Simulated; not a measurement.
# CsSnI3: optical spectrum from first principles, part 2 of 2

What colour and refractive index does CsSnI3 have at this level of theory? The cell comes from an older database entry, whose edges can differ from later determinations, mostly by under a per cent.

DFT, PBE, plane-wave PAW, default files, scalar-relativistic, independent-particle optical response without local fields.

So far. Step 2 (Ground state and bands): There is a gap, 0.31 eV on the path, so no carriers' term is needed. The cell is left with a pressure of 0.8 GPa, as it stands unrelaxed at this level.

The database entry behind the starting cell lists a temperature of 500 K, so it need not match the best structure at ambient conditions.

**3. Spectrum**

The spectrum is a sum over vertical transitions between filled and empty bands at the fixed density, so many empty bands are needed.

This step: DFT, PBE, plane-wave PAW, default files, scalar-relativistic, independent-particle optical response without local fields.

Contents of input.yaml:

```yaml
crystal:
  lattice:
    - [6.2057, 0.0, 0.0]
    - [0.0, 6.2057, 0.0]
    - [0.0, 0.0, 6.2057]
  atoms:
    - { symbol: Cs, position: [0.0, 0.0, 0.0] }
    - { symbol: I, position: [0.5, 0.5, 0.0] }
    - { symbol: I, position: [0.5, 0.0, 0.5] }
    - { symbol: I, position: [0.0, 0.5, 0.5] }
    - { symbol: Sn, position: [0.5, 0.5, 0.5] }
kpoints:
  mp_grid: { grid: [4, 4, 4] }
scf:
  occupations: { method: fixed }
hamiltonian:
  xc: pbe
  pseudopotentials: { kind: paw }
output:
  optics:
    e_range: [0, 22]
    de: 0.05
    sigma: 0.15
    nscf_kmesh: { grid: [6, 6, 6] }
    bands: { spectra_wanted_up_to: 22 }
```

The run is started by

```console
> dft run input.yaml --threads 4 --pin off --max-ram 8192MiB --backend cpu --events-out ev --progress --plain --runs-dir out
```

Numbers of over 12 decimals in the logs are rounded to 6 here.

Log:

```text
[...]
Crystal: 5 atoms, lattice volume = 238.986 Å³
Basis set: ecut = 420 eV, 4697 PW (Γ)
Bands: 45, of which v1, the nominal top of the filled ones, is band 37 counted from 1 (36 counted from 0)
Symmetry: 48 space group operations
[...]
k-points: 10 of 64
[...]
SCF iter   1: F=—  HF=-34238.400327 eV  |F-HF|=—  |Δ(HF+E_count)|=         —  Δρ=8.94e-4  dr2=1.91e-3  ethr=1.77e-3  ⟨swp⟩=5.4  Hψ=1583  notcnv=0  defer=49
[...]
SCF iter   9: F=-34238.399599 eV  HF=-34238.399599 eV  |F-HF|=7.28e-12  |Δ(HF+E_count)|=  7.28e-11  Δρ=5.09e-8  dr2=3.86e-12  ethr=1.00e-12  ⟨swp⟩=14.1  Hψ=2604  notcnv=0
SCF 1 converged in 9 iterations: F = -34238.399599 eV  dr2 = 3.86e-12
[...]
NSCF: frozen V_eff on 20 k-points
output.optics: what the bands over the 151 summed would add to eps1, eps2 and the energy-loss function is held between a lower and an upper bound (6 Lanczos steps). eps1, eps2 and their loss function (loss_summed_bands) are given on every row as the summed bands alone make them. Along an axis, on a row where the two bounds hold the loss function to about 1 % of the greater of itself and 0.5 % of |1/eps|, its cell (loss_completed) is given, with the completed eps1 and eps2 that it is formed of (a cell that is left empty reads nan in the table and null in the record). The two bounds hold it so along every axis on all 441 rows up to 22.000 eV. [rest of the remark cut]
SCF converged after 9 iterations
Free energy (F): -34238.399599 eV
[...]
Internal energy: -34238.399599 eV  (E = F + TS)
E sigma→0 (E₀):  -34238.399599 eV
Fermi energy:    5.314252 eV
[...]
--- Band table (eV; the first three rows and the last of 10) ---
  k-point 0: bands = [... 33 lower, 2.9638, 3.1236, 3.1236, 3.1236, 7.4869, 8.4127, 8.4127, 8.7453, ... 4 higher]
  k-point 1: bands = [... 33 lower, 2.8802, 3.0482, 3.0482, 3.1261, 8.0708, 8.1853, 8.7625, 8.9025, ... 4 higher]
  k-point 2: bands = [... 33 lower, 2.8018, 3.0009, 3.0009, 3.7310, 6.3904, 9.0310, 9.2239, 9.5002, ... 4 higher]
  k-point 9: bands = [... 33 lower, 3.5640, 3.5640, 3.5640, 5.3143, 5.6210, 5.6210, 5.6210, 8.2987, ... 4 higher]
```

It took 25 s on 4 threads of AMD EPYC 9R45, shared host; peak memory 2.6 GiB; 96 s of CPU time.

This step gave:

| Item | Value |
| --- | --- |
| electronic dielectric constant ε∞, mean over x, y and z (by symmetry where fewer were run) | 10.04 |
| absorption onset, first axis (α over 10⁴ cm⁻¹, or the direct gap if that lies higher) | 0.4510 eV |
| main peak of Im epsilon, first axis | 2.487 eV |
| centre of weight of the strongest loss peak in the window | 17.44 eV |
| photocurrent from vertical transitions in a film 500 nm thick on a perfect mirror (two passes), AM1.5G, no front reflection, all carriers collected | 65.93 mA/cm² |
| least direct gap on the mesh | 0.3067 eV |
| bands summed | 151 |
| spectra valid up to | 27.26 eV |
| program's estimate of the k-sum error in Im epsilon | 0.38 % |
| electrons in the f-sum | 58.62 |

The Im ε, any direction has structure finer than the step of the table below, so its rows give means over 0.5 eV, whole bins alone (the curve runs from 0 to 22 eV). Peaks (eV: height): 2.50: 8.37, 6.10: 5.81, 8.20: 4.32, 13.35: 2.30.

Table of Im ε, any direction by photon energy; means over each step:

| photon energy (eV) | Im ε, any direction |
| --- | --- |
| 0.5 | 1.52 |
| 1.0 | 3.24 |
| 1.5 | 6.62 |
| 2.0 | 7.62 |
| 2.5 | 7.86 |
| 3.0 | 5.04 |
| 3.5 | 4.37 |
| 4.0 | 2.62 |
| 4.5 | 2.09 |
| 5.0 | 2.24 |
| 5.5 | 2.80 |
| 6.0 | 5.34 |
| 6.5 | 4.86 |
| 7.0 | 3.11 |
| 7.5 | 2.91 |
| 8.0 | 3.67 |
| 8.5 | 3.54 |
| 9.0 | 2.55 |
| 9.5 | 1.75 |
| 10.0 | 1.66 |
| 10.5 | 1.43 |
| 11.0 | 1.08 |
| 11.5 | 1.20 |
| 12.0 | 0.958 |
| 12.5 | 1.31 |
| 13.0 | 1.69 |
| 13.5 | 2.04 |
| 14.0 | 1.78 |
| 14.5 | 1.33 |
| 15.0 | 0.998 |
| 15.5 | 0.852 |
| 16.0 | 0.600 |
| 16.5 | 0.481 |
| 17.0 | 0.427 |
| 17.5 | 0.376 |
| 18.0 | 0.325 |
| 18.5 | 0.335 |
| 19.0 | 0.354 |
| 19.5 | 0.299 |
| 20.0 | 0.235 |
| 20.5 | 0.207 |
| 21.0 | 0.195 |
| 21.5 | 0.188 |

The Re ε, any direction by photon energy:

| photon energy (eV) | Re ε, any direction |
| --- | --- |
| 0 | 10.0 |
| 1 | 10.5 |
| 2 | 6.16 |
| 3 | 1.94 |
| 4 | 1.23 |
| 5 | 2.92 |
| 6 | 3.33 |
| 7 | 0.401 |
| 8 | 1.55 |
| 9 | -0.630 |
| 10 | -0.0232 |
| 11 | 0.195 |
| 12 | 0.591 |
| 13 | 0.824 |
| 14 | 0.0854 |
| 15 | -0.0655 |
| 16 | -0.129 |
| 17 | 0.145 |
| 18 | 0.276 |
| 19 | 0.348 |
| 20 | 0.373 |
| 21 | 0.481 |
| 22 | 0.526 |

The reflectivity at normal incidence, any direction has structure finer than the step of the table below, so its rows give means over 1 eV, whole bins alone (the curve runs from 0 to 22 eV). Peaks (eV: height): 2.6: 34.3, 6.5: 29.2, 9.2: 29.5, 13.6: 20.2, 14.6: 30.3, 15.4: 29.7.

The reflectivity at normal incidence, any direction by photon energy; means over each step:

| photon energy (eV) | reflectivity at normal incidence, any direction (%) |
| --- | --- |
| 1 | 29.7 |
| 2 | 32.1 |
| 3 | 27.8 |
| 4 | 16.1 |
| 5 | 12.6 |
| 6 | 24.6 |
| 7 | 22.4 |
| 8 | 21.8 |
| 9 | 28.6 |
| 10 | 20.2 |
| 11 | 14.1 |
| 12 | 7.90 |
| 13 | 11.4 |
| 14 | 21.0 |
| 15 | 24.7 |
| 16 | 24.9 |
| 17 | 16.5 |
| 18 | 9.98 |
| 19 | 7.17 |
| 20 | 5.99 |
| 21 | 3.66 |

The loss function −Im 1/ε at q → 0, any direction has structure finer than the step of the table below, so its rows give means over 0.5 eV, whole bins alone (the curve runs from 0 to 22 eV). Peaks (eV: height): 10.95: 0.973, 16.85: 2.36, 17.40: 2.38.

The loss function −Im 1/ε at q → 0, any direction by energy loss; means over each step:

energy loss (eV), loss function −Im 1/ε at q → 0, any direction and a bar:
```
      0.5       0.01 
      1.0       0.03 
      1.5       0.05 
      2.0       0.08 #
      2.5       0.11 #
      3.0       0.18 ##
      3.5       0.22 ###
      4.0       0.30 ####
      4.5       0.22 ###
      5.0       0.17 ##
      5.5       0.12 #
      6.0       0.13 ##
      6.5       0.21 ###
      7.0       0.31 ####
      7.5       0.31 ####
      8.0       0.24 ###
      8.5       0.28 ####
      9.0       0.37 #####
      9.5       0.55 #######
     10.0       0.60 ########
     10.5       0.70 #########
     11.0       0.88 ############
     11.5       0.77 ##########
     12.0       0.75 ##########
     12.5       0.48 ######
     13.0       0.47 ######
     13.5       0.49 ######
     14.0       0.56 #######
     14.5       0.68 #########
     15.0       0.98 #############
     15.5       1.06 ##############
     16.0       1.59 #####################
     16.5       2.08 ############################
     17.0       2.17 #############################
     17.5       2.24 ##############################
     18.0       1.84 #########################
     18.5       1.51 ####################
     19.0       1.45 ###################
     19.5       1.46 ####################
     20.0       1.20 ################
     20.5       0.91 ############
     21.0       0.73 ##########
     21.5       0.63 ########
```

Values under 1 per cm are given as 1. Table of absorption coefficient, any direction by photon energy:

photon energy (eV), log10 absorption coefficient, any direction (1/cm) and a bar:
```
    0.000        0.0 
    0.500        4.1 ####################
    1.000        4.7 #######################
    1.500        5.2 #########################
    2.000        5.4 ##########################
    2.500        5.6 ###########################
    3.000        5.6 ###########################
    3.500        5.7 ############################
    4.000        5.6 ###########################
    4.500        5.5 ###########################
    5.000        5.5 ###########################
    5.500        5.5 ###########################
    6.000        5.9 #############################
    6.500        6.0 #############################
    7.000        5.9 #############################
    7.500        5.9 #############################
    8.000        6.0 #############################
    8.500        6.1 ##############################
    9.000        6.1 ##############################
    9.500        6.0 #############################
   10.000        6.0 #############################
   10.500        6.0 #############################
   11.000        5.9 ############################
   11.500        5.9 #############################
   12.000        5.8 ############################
   12.500        5.8 ############################
   13.000        6.0 #############################
   13.500        6.1 ##############################
   14.000        6.1 ##############################
   14.500        6.2 ##############################
   15.000        6.0 #############################
   15.500        6.1 ##############################
   16.000        6.0 #############################
   16.500        5.9 #############################
   17.000        5.8 ############################
   17.500        5.8 ############################
   18.000        5.7 ############################
   18.500        5.7 ############################
   19.000        5.7 ############################
   19.500        5.7 ############################
   20.000        5.5 ###########################
   20.500        5.5 ###########################
   21.000        5.5 ###########################
   21.500        5.4 ##########################
   22.000        5.4 ##########################
```

From ε follow the optical constants at some laser and lamp lines:

| wavelength (nm) | n | k | R (%) | 1/α |
| --- | --- | --- | --- | --- |
| 1550 | 3.24 | 0.387 | 28.5 | 319 nm |
| 1064 | 3.31 | 0.593 | 30.0 | 143 nm |
| 532 | 2.65 | 1.526 | 32.3 | 28 nm |
| 450 | 1.88 | 1.617 | 31.1 | 22 nm |
| 405 | 1.91 | 1.248 | 23.8 | 26 nm |
| 308 | 1.43 | 0.877 | 14.3 | 28 nm |
| 193 | 1.75 | 1.512 | 28.9 | 10 nm |

Rows near the edge hang on the gap, which this functional as a rule makes too small, and phonon-assisted absorption is left out.

In reflection the computed colour is grey: x = 0.311, y = 0.336, luminous reflectivity 32 %.

The f-sum over the summed bands holds 58.6 of the cell's 74 electrons outside the frozen cores. Up to 22 eV the strength has a mean oscillator energy of 4.7 eV, well above the main peak, so higher transitions carry much of it.

**4. Outcome**

| Property | Result |
| --- | --- |
| gap on the path | 0.307 eV |
| least direct gap on the path | 0.307 eV |
| electronic dielectric constant ε∞, mean over x, y and z (by symmetry where fewer were run) (independent particles) | 10.0 |
| absorption onset, first axis (α over 10⁴ cm⁻¹, or the direct gap if that lies higher) | 0.451 eV |
| main peak of Im epsilon, first axis | 2.49 eV |
| centre of weight of the strongest loss peak in the window, first axis | 17.4 eV |
| photocurrent from vertical transitions in a film 500 nm thick on a perfect mirror (two passes), AM1.5G, no front reflection, all carriers collected | 65.9 mA/cm² |

At this level (PBE, independent particles) CsSnI3 has ε∞ = 10.0 and n = 3.24 at 1550 nm; absorption sets in near 0.5 eV, and Im ε peaks at 2.5 eV. The gap on the path is direct, 0.31 eV. The absorption coefficient passes 10⁴ cm⁻¹ at 0.45 eV, in the infrared, so it absorbs across the visible. The strongest loss structure up to 22 eV has its centre of weight at 17.4 eV; a free-electron gas of the 58.6 electrons in the f-sum would put its plasmon at 18.4 eV. Distinct maxima of Im ε, read by a parabola through the highest points, lie at 1.67 eV (7.9), 2.49 eV (8.4), 3.28 eV (5.2) and 6.11 eV (5.8). The f-sum over the summed bands holds 58.6 of the cell's 74 electrons outside the frozen cores. Up to 22 eV the strength has a mean oscillator energy of 4.7 eV, well above the main peak, so higher transitions carry much of it. In reflection the computed colour is grey: x = 0.311, y = 0.336, luminous reflectivity 32 %. Excitons and phonon-assisted transitions are missing, and so are local fields; PBE gaps are as a rule too small, which pulls the onset down and ε∞ up. In the base run ε includes the program's bounded estimate of what the bands above those summed add. Spin-orbit coupling is left out although heavy atoms are present.

[Logs are printed without paths, hosts, clocks, repeated set-up lines and the standing remarks that a program may print on its own settings, such as how far it seeks lower states.]

[Hosts, paths, dates, database ids (printed as entryN), source tags and the programs' standing remarks are cut or masked in the printed files.]
